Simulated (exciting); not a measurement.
Consider KAsF6, space group R-3.

```xyz
8
Lattice="3.6740 2.1212 2.4247 -3.6740 2.1212 2.4247 0.0000 -4.2424 2.4247" Properties=species:S:1:pos:R:3 pbc="T T T"
As    0.0000    0.0000    0.0000
K     0.0000    0.0000    3.6370
F     2.5578   -1.2990    3.8448
F    -2.4039   -1.5657    3.8448
F    -0.1540    2.8647    3.8448
F    -2.5578    1.2990    3.4292
F     2.4039    1.5657    3.4292
F     0.1540   -2.8647    3.4292
```

Absorber: atom 2, with 6 F at 2.88 Å and 6 F at 2.98 Å (distorted cuboctahedral, site symmetry -3). Method: exciting, all-electron LAPW+lo, LDA, exchange and screened direct term (singlet BSE), 3×3×3 shifted k points, 44 conduction bands, |G+q| up to 3 bohr⁻¹, full RPA screening with nempty = 76, Lorentzian half width 0.45 eV.

Question: What does the K K spectrum look like, and is there a bound core exciton?

Bound core exciton? Yes on this mesh: the first bright state (over 5 % of the brightest) lies at -0.94 eV from the Kohn–Sham onset and at -1.21 eV from the lowest bare transition of its own mesh; weaker or dark states reach down to -2.99 eV. Maxima (height): 2.2 eV (1.00), 5.1 eV (0.43), 8.1 eV (0.23) and 12.1 eV (0.14).

Energy from the Kohn–Sham onset, core level to the lowest empty state found on the meshes used; Im ε in relative units:

| E (eV) | Im ε |
| --- | --- |
| -2.5 | 0.02 |
| -2.0 | 0.03 |
| -1.5 | 0.05 |
| -1.0 | 0.10 |
| -0.5 | 0.10 |
| 0.0 | 0.08 |
| 0.5 | 0.09 |
| 1.0 | 0.15 |
| 1.5 | 0.31 |
| 2.0 | 0.83 |
| 2.5 | 0.80 |
| 3.0 | 0.54 |
| 3.5 | 0.37 |
| 4.0 | 0.29 |
| 4.5 | 0.35 |
| 5.0 | 0.43 |
| 5.5 | 0.40 |
| 6.0 | 0.30 |
| 6.5 | 0.22 |
| 7.0 | 0.19 |
| 7.5 | 0.20 |
| 8.0 | 0.23 |
| 8.5 | 0.18 |
| 9.0 | 0.12 |
| 9.5 | 0.10 |
| 10.0 | 0.08 |
| 10.5 | 0.08 |
| 11.0 | 0.10 |
| 11.5 | 0.12 |
| 12.0 | 0.14 |
| 12.5 | 0.13 |
| 13.0 | 0.10 |
| 13.5 | 0.08 |
| 14.0 | 0.08 |
| 14.5 | 0.08 |
| 15.0 | 0.08 |
| 15.5 | 0.08 |
| 16.0 | 0.07 |
| 16.5 | 0.07 |
| 17.0 | 0.07 |
| 17.5 | 0.07 |
| 18.0 | 0.07 |
| 18.5 | 0.07 |
| 19.0 | 0.06 |
| 19.5 | 0.06 |
| 20.0 | 0.07 |
| 20.5 | 0.06 |
| 21.0 | 0.05 |
| 21.5 | 0.06 |

A mesh of 27 points doesn't converge binding energies, and fine structure above the first lines is partly noise of the mesh. Exchange and the short-range direct term aren't converged in the kernel cutoff. The zero comes from the unshifted 3×3×3 ground-state mesh; it is exact only where the band minimum lies on that mesh. The structure is a published determination, not relaxed.

Measured cost of this study's runs, whether or not they are used above (exciting, LDA, LAPW, KAsF6, 8 atoms, k-mesh 3×3×3), all on 4 MPI ranks of Intel Xeon at 2.70GHz, shared host:

| run | empty bands | runs | wall time |
| --- | --- | --- | --- |
| SCF | – | 2 | 2.7 to 13 min each |
| core-level BSE | 44 | 1 | 34 min |

Each time is that of one step. Some steps read the files of earlier runs, which need not all be listed here.

[Banner, clock and machine lines of the logs are left out without a mark of their own.]

[Logs are printed without paths, hosts, clocks, repeated set-up lines and the standing remarks that a program may print on its own settings, such as how far it seeks lower states.]

[Hosts, paths, dates, database ids (printed as entryN), source tags and the programs' standing remarks are cut or masked in the printed files.]
